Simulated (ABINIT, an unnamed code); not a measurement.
# CsBr (Pm-3m): Bethe-Salpeter spectra with ABINIT, part 3 of 4

Wanted: excitons and ε₂ of CsBr (Pm-3m), with cost.

ABINIT 10.8.3.22 (patched build) and the unnamed code; PBE and many-body steps on it, plane waves. Known limits of the many-body steps: not at the basis limit; no spin-orbit coupling; coarse k mesh; bindings not settled in the k mesh.

So far. Step 7 (Beyond Tamm-Dancoff): The lowest state lies at 4.940 eV, 1.309 eV under the direct gap. Step 9 (Dielectric constant by perturbation theory): The field response gives a mean ε∞ of 3.07, which the model screening below takes as its input.

The database entry behind the starting cell differs from later determinations by our own check (0.1 to 0.3 % short, probably kX units), so it need not match the best structure at ambient conditions.

**10. Model screening**

This step: ABINIT 10.8.3.22 (patched build); Bethe-Salpeter equation on PBE with a scissors shift, plane waves, norm-conserving pseudopotentials.

run.abi reads:

```
acell 3*1.0 Angstrom
rprim 
  4.286000000000 0.000000000000 0.000000000000
  0.000000000000 4.286000000000 0.000000000000
  0.000000000000 0.000000000000 4.286000000000
ntypat 2
znucl 55 35
natom 2
typat 1 2
xred 
  0.000000000000 0.000000000000 0.000000000000
  0.500000000000 0.500000000000 0.500000000000
pp_dirpath "pseudos"
pseudos "Cs.upf, Br.upf"
ecut 19
ngkpt 2 2 2
nshiftk 1
shiftk 0 0 0
kptopt 1
chksymbreak 0
istwfk *1
occopt 1
irdwfk 1
optdriver 99
bs_calctype 1
mbpt_sciss 1.722 eV
bs_loband 6
nband 14
bs_exchange_term 1
bs_coulomb_term 21
bs_coupling 0
bs_algorithm 2
bs_freq_mesh 0 12 0.1 eV
zcut 0.15 eV
ecuteps 3.6
ecutwfn 12
inclvkb 2
mdf_epsinf 3.07
irdden 1
bs_haydock_niter 300
bs_haydock_tol -0.02 0
indata_prefix "in"
outdata_prefix "out"
tmpdata_prefix "tmp"
```

Command:

```sh
$ abinit run.abi > log
```

Numbers of over 12 decimals in the logs are rounded to 6 here.

What it wrote:

```text
.Version 10.8.3.22 of ABINIT. v10.8.2 released Aug 2026.

 Symmetries : space group Pm -3 m (#221); Bravais cP (primitive cubic)
[... echo of the input left out ...]
== DATASET  1 ==================================================================
-   mpi_nproc: 1, omp_nthreads: -1 (-1 if OMP is not activated)

--- !DatasetInfo
iteration_state: {dtset: 1, }
dimensions: {natom: 2, nkpt: 4, mband: 14, nsppol: 1, nspinor: 1, nspden: 1, mpw: 1064, }
cutoff_energies: {ecut:  12.0, pawecutdg:  -1.0, }
[...]
0.1000   2.9942   0.0017   2.5567   0.0008   2.9291   0.0016
   0.2000   2.9959   0.0035   2.5575   0.0015   2.9307   0.0032
[...]
0.8000   3.0310   0.0144   2.5730   0.0063   2.9629   0.0132
   0.9000   3.0412   0.0164   2.5775   0.0071   2.9722   0.0150

== END DATASET(S) ==============================================================
================================================================================

 -outvars: echo values of variables after computation  --------
           etotal      0.0000000000E+00
            nband          14
             nkpt           4
          spgroup         221
 [... the other variables as echoed above ...]

 Calculation completed.
```

Hardware: 1 MPI rank of Arm Neoverse N1, shared host.

Numbers from this step:

| Quantity | Value |
| --- | --- |
| direct gap of the transition levels | 6.249 eV |
| transitions in the window | 144 |
| Coulomb term of one mesh cell | 1.553 eV |

The ε₂ has structure finer than the step of the table below, so its rows give means over 0.5 eV, whole bins alone (the curve runs from 0 to 11.9 eV). Peaks (eV: height): BSE 4.90: 9.51, 5.90: 6.23, 6.30: 6.73, 8.30: 6.97, 8.80: 5.71, 9.60: 3.80, 10.90: 2.33; no electron-hole interaction 6.30: 5.74, 7.20: 7.60, 9.00: 3.94, 9.60: 7.77, 10.10: 6.14, 10.90: 2.93; Kohn-Sham, no shift 4.50: 6.02, 5.50: 8.04, 7.30: 3.77, 7.90: 7.57, 8.40: 6.19, 9.10: 2.89, 10.30: 1.55.

Mean over the three Cartesian directions of q; broadening 0.15 eV; transition window only. Limits: finite bands, cutoff and mesh; no spin-orbit coupling; coarse k mesh; exciton not shown settled in the k mesh. ε₂ against photon energy; means over each step:

```
photon energy (eV)      BSE  no electron-hole interaction  Kohn-Sham, no shift
               0.5  0.00807                       0.00390              0.00883
               1.0   0.0170                       0.00802               0.0186
               1.5   0.0278                        0.0126               0.0306
               2.0   0.0423                        0.0180               0.0471
               2.5   0.0640                        0.0248               0.0726
               3.0    0.101                        0.0338                0.119
               3.5    0.177                        0.0465                0.229
               4.0    0.401                        0.0661                0.742
               4.5     2.21                        0.0999                 4.04
               5.0     5.97                         0.171                 2.88
               5.5     3.07                         0.395                 5.80
               6.0     4.95                          2.51                 4.42
               6.5     3.47                          3.75                 1.08
               7.0    0.726                          4.02                 1.83
               7.5     1.40                          5.96                 3.50
               8.0     2.91                          2.09                 5.89
               8.5     4.99                         0.992                 3.89
               9.0     3.06                          2.90                 2.03
               9.5     2.40                          5.62                0.889
              10.0    0.930                          4.87                0.588
              10.5    0.624                          2.00                0.881
              11.0     1.36                          1.79                0.161
              11.5    0.225                         0.452               0.0786
```

**11. Empty states on the mesh, 4×4×4 mesh, 22 bands**

This step: DFT, PBE, plane waves, norm-conserving pseudopotentials.

run.abi reads:

```
acell 3*1.0 Angstrom
rprim 
  4.286000000000 0.000000000000 0.000000000000
  0.000000000000 4.286000000000 0.000000000000
  0.000000000000 0.000000000000 4.286000000000
ntypat 2
znucl 55 35
natom 2
typat 1 2
xred 
  0.000000000000 0.000000000000 0.000000000000
  0.500000000000 0.500000000000 0.500000000000
pp_dirpath "pseudos"
pseudos "Cs.upf, Br.upf"
ecut 19
ngkpt 4 4 4
nshiftk 1
shiftk 0.11 0.21 0.31
kptopt 3
chksymbreak 0
iscf -2
irdden 1
istwfk *1
nband 22
nbdbuf 4
tolwfr 1e-09
nstep 60
prtvol 0
indata_prefix "in"
outdata_prefix "out"
tmpdata_prefix "tmp"
```

Command:

```sh
$ abinit run.abi > log
```

What it wrote:

```text
.Version 10.8.3.22 of ABINIT. v10.8.2 released Aug 2026.

 Symmetries : space group Pm -3 m (#221); Bravais cP (primitive cubic)
[... echo of the input left out ...]
== DATASET  1 ==================================================================
-   mpi_nproc: 1, omp_nthreads: -1 (-1 if OMP is not activated)

--- !DatasetInfo
iteration_state: {dtset: 1, }
dimensions: {natom: 2, nkpt: 64, mband: 22, nsppol: 1, nspinor: 1, nspden: 1, mpw: 2115, }
cutoff_energies: {ecut:  19.0, pawecutdg:  -1.0, }
[...]
-0.67608   -0.40440   -0.18453   -0.18361   -0.18311    0.04521    0.04891    0.04936
   0.22532    0.23506    0.23783    0.38125    0.38274    0.39104    0.47603    0.49021
   0.53517    0.54655    0.55231    0.55897    0.56823    0.57445
 prteigrs : prtvol=0 or 1, do not print more k-points.

== END DATASET(S) ==============================================================
================================================================================

 -outvars: echo values of variables after computation  --------
            nband          22
             nkpt          64
          spgroup         221
 [... the other variables as echoed above ...]

 Calculation completed.
```

This step gave:

- gap: 4.788 eV
- k of the valence top: 0.0275, 0.0525, 0.0775
- k of the conduction bottom: 0.0275, 0.0525, 0.0775
- least direct gap: 4.788 eV
- k points computed: 64
- lowest point of the top converged band, above the valence top: 11.95 eV

On this mesh the gap is 4.788 eV.

**12. Denser, shifted k mesh (4×4×4)**

This step: Bethe-Salpeter equation on PBE with a scissors shift, plane waves, norm-conserving pseudopotentials.

run.abi, as its differences from that of step 11:

```diff
@@ -20,10 +20,23 @@
 chksymbreak 0
-iscf -2
+istwfk *1
+occopt 1
+irdwfk 1
+optdriver 99
+bs_calctype 1
+mbpt_sciss 1.722 eV
+bs_loband 6
+nband 15
+bs_exchange_term 1
+bs_coulomb_term 21
+bs_coupling 0
+bs_algorithm 2
+bs_freq_mesh 0 13 0.1 eV
+zcut 0.15 eV
+ecuteps 3
+ecutwfn 12
+inclvkb 2
+mdf_epsinf 3.07
 irdden 1
-istwfk *1
-nband 22
-nbdbuf 4
-tolwfr 1e-09
-nstep 60
-prtvol 0
+bs_haydock_niter 300
+bs_haydock_tol -0.02 0
 indata_prefix "in"
```

Command:

```sh
$ abinit run.abi > log
```

What it wrote:

```text
.Version 10.8.3.22 of ABINIT. v10.8.2 released Aug 2026.

 Symmetries : space group Pm -3 m (#221); Bravais cP (primitive cubic)
[... echo of the input left out ...]
== DATASET  1 ==================================================================
-   mpi_nproc: 1, omp_nthreads: -1 (-1 if OMP is not activated)

--- !DatasetInfo
iteration_state: {dtset: 1, }
dimensions: {natom: 2, nkpt: 64, mband: 15, nsppol: 1, nspinor: 1, nspden: 1, mpw: 1067, }
cutoff_energies: {ecut:  12.0, pawecutdg:  -1.0, }
[...]
0.1000   2.5218   0.0009   2.2293   0.0005   2.4445   0.0008
   0.2000   2.5227   0.0018   2.2297   0.0009   2.4453   0.0016
[...]
0.8000   2.5413   0.0076   2.2391   0.0038   2.4614   0.0066
   0.9000   2.5466   0.0086   2.2418   0.0043   2.4661   0.0074

== END DATASET(S) ==============================================================
================================================================================

 -outvars: echo values of variables after computation  --------
           etotal      0.0000000000E+00
            nband          15
             nkpt          64
          spgroup         221
 [... the other variables as echoed above ...]

 Calculation completed.
```

This step gave:

* direct gap of the transition levels: 6.510 eV
* transitions in the window: 1344
* Coulomb term of one mesh cell: 0.7765 eV

Mean over the three Cartesian directions of q; broadening 0.15 eV; transition window only. Limits: finite bands, cutoff and mesh; no spin-orbit coupling; exciton not shown settled in the k mesh. The ε₂ by photon energy; read off at these points:

```
photon energy (eV)      BSE  no electron-hole interaction  Kohn-Sham, no shift
              0.00        0                             0                    0
              0.50  0.00403                       0.00233               0.0046
              1.00  0.00833                        0.0048               0.0096
              1.50   0.0132                        0.0074               0.0153
              2.00   0.0191                        0.0104               0.0223
              2.50   0.0267                        0.0140               0.0315
              3.00   0.0370                        0.0183               0.0448
              3.50   0.0526                        0.0238               0.0662
              4.00   0.0784                        0.0313                0.109
              4.50    0.129                        0.0419                0.263
              5.00    0.266                        0.0585                0.737
              5.50     1.21                        0.0882                 1.45
              5.70     3.09                         0.108                 2.35
              6.00     2.64                         0.163                 3.40
              6.40     5.09                         0.519                 4.73
              6.50     5.42                         0.758                 4.43
              6.90     4.62                         0.902                 4.41
              7.00     4.05                          1.10                 4.10
              7.50     2.32                          2.63                 3.15
              8.00     2.73                          4.65                 3.93
              8.10     2.96                          4.77                 4.12
              8.40     2.71                          4.62                 4.85
              8.50     2.53                          4.66                 4.59
              8.80     3.75                          3.85                 3.01
              9.00     3.02                          3.47                 2.21
              9.30     3.63                          3.06                 1.80
              9.50     2.90                          3.36                 1.62
             10.00      1.5                          4.60                 1.06
             10.10     1.38                          4.83                 1.01
             10.50     1.21                          3.09                 1.17
             11.00     1.10                          1.82                0.821
             11.50     1.11                          1.19                0.581
             12.00    0.749                          1.02                0.480
             12.50    0.604                         0.933                0.297
             13.00    0.525                         0.670                0.109
```

**13. Empty states on the mesh, 4×4×4 mesh, 22 bands**

This step: DFT, PBE, plane waves, norm-conserving pseudopotentials.

run.abi, as its differences from that of step 12:

```diff
@@ -20,23 +20,10 @@
 chksymbreak 0
+iscf -2
+irdden 1
 istwfk *1
-occopt 1
-irdwfk 1
-optdriver 99
-bs_calctype 1
-mbpt_sciss 1.722 eV
-bs_loband 6
-nband 15
-bs_exchange_term 1
-bs_coulomb_term 21
-bs_coupling 0
-bs_algorithm 2
-bs_freq_mesh 0 13 0.1 eV
-zcut 0.15 eV
-ecuteps 3
-ecutwfn 12
-inclvkb 2
-mdf_epsinf 3.07
-irdden 1
-bs_haydock_niter 300
-bs_haydock_tol -0.02 0
+nband 22
+nbdbuf 4
+tolwfr 1e-09
+nstep 60
+prtvol 0
 indata_prefix "in"
```

Command:

```sh
$ abinit run.abi > log
```

What it wrote:

```text
.Version 10.8.3.22 of ABINIT. v10.8.2 released Aug 2026.

 Symmetries : space group Pm -3 m (#221); Bravais cP (primitive cubic)
[... echo of the input left out ...]
== DATASET  1 ==================================================================
-   mpi_nproc: 1, omp_nthreads: -1 (-1 if OMP is not activated)

--- !DatasetInfo
iteration_state: {dtset: 1, }
dimensions: {natom: 2, nkpt: 64, mband: 22, nsppol: 1, nspinor: 1, nspden: 1, mpw: 2115, }
cutoff_energies: {ecut:  19.0, pawecutdg:  -1.0, }
[...]
-0.67608   -0.40440   -0.18453   -0.18361   -0.18311    0.04521    0.04891    0.04936
   0.22532    0.23506    0.23783    0.38125    0.38274    0.39104    0.47603    0.49021
   0.53517    0.54655    0.55231    0.55897    0.56823    0.57445
 prteigrs : prtvol=0 or 1, do not print more k-points.

== END DATASET(S) ==============================================================
================================================================================

 -outvars: echo values of variables after computation  --------
            nband          22
             nkpt          64
          spgroup         221
 [... the other variables as echoed above ...]

 Calculation completed.
```

Numbers from this step:

| Property | Result |
| --- | --- |
| gap | 4.788 eV |
| k of the valence top | 0.0275, 0.0525, 0.0775 |
| k of the conduction bottom | 0.0275, 0.0525, 0.0775 |
| least direct gap | 4.788 eV |
| k points computed | 64 |
| lowest point of the top converged band, above the valence top | 11.95 eV |

On this mesh the gap is 4.788 eV.

**14. Denser, shifted k mesh (4×4×4)**

This step: Bethe-Salpeter equation on PBE with a scissors shift, plane waves, norm-conserving pseudopotentials.

run.abi, as its differences from that of step 13:

```diff
@@ -20,10 +20,23 @@
 chksymbreak 0
-iscf -2
+istwfk *1
+occopt 1
+irdwfk 1
+optdriver 99
+bs_calctype 1
+mbpt_sciss 1.722 eV
+bs_loband 6
+nband 15
+bs_exchange_term 1
+bs_coulomb_term 21
+bs_coupling 0
+bs_algorithm 2
+bs_freq_mesh 0 13 0.1 eV
+zcut 0.15 eV
+ecuteps 3
+ecutwfn 12
+inclvkb 2
+mdf_epsinf 3.07
 irdden 1
-istwfk *1
-nband 22
-nbdbuf 4
-tolwfr 1e-09
-nstep 60
-prtvol 0
+bs_haydock_niter 300
+bs_haydock_tol -0.02 0
 indata_prefix "in"
```

Command:

```sh
$ abinit run.abi > log
```

What it wrote:

```text
.Version 10.8.3.22 of ABINIT. v10.8.2 released Aug 2026.

 Symmetries : space group Pm -3 m (#221); Bravais cP (primitive cubic)
[... echo of the input left out ...]
== DATASET  1 ==================================================================
-   mpi_nproc: 1, omp_nthreads: -1 (-1 if OMP is not activated)

--- !DatasetInfo
iteration_state: {dtset: 1, }
dimensions: {natom: 2, nkpt: 64, mband: 15, nsppol: 1, nspinor: 1, nspden: 1, mpw: 1067, }
cutoff_energies: {ecut:  12.0, pawecutdg:  -1.0, }
[...]
0.1000   2.5218   0.0009   2.2293   0.0005   2.4445   0.0008
   0.2000   2.5227   0.0018   2.2297   0.0009   2.4453   0.0016
[...]
0.8000   2.5413   0.0076   2.2391   0.0038   2.4614   0.0066
   0.9000   2.5466   0.0086   2.2418   0.0043   2.4661   0.0074

== END DATASET(S) ==============================================================
================================================================================

 -outvars: echo values of variables after computation  --------
           etotal      0.0000000000E+00
            nband          15
             nkpt          64
          spgroup         221
 [... the other variables as echoed above ...]

 Calculation completed.
```

Hardware: 1 MPI rank.

Numbers from this step:

* direct gap of the transition levels: 6.510 eV
* transitions in the window: 1344
* Coulomb term of one mesh cell: 0.7765 eV

[end of part 3 of 4]

[Paths, hosts, dates, memory and timing lines, banners, echoed tables and standing remarks are left out of the program output.]

[Logs are printed without paths, hosts, clocks, repeated set-up lines and the standing remarks that a program may print on its own settings, such as how far it seeks lower states.]

[Runs of the session that timed out or met a known fault of the program may be left out.]

[Hosts, paths, dates, database ids (printed as entryN), source tags and the programs' standing remarks are cut or masked in the printed files.]

[G0W0 gaps are taken among the corrected bands and points alone; a level outside them can change the order at an edge.]

[Where the unnamed code stands beside ABINIT at settings called matched, ABINIT's density can come from a denser mesh and the files from another edition; pairs whose starting gaps differed by over 0.03 eV were left out, so agreement reads better than it is.]
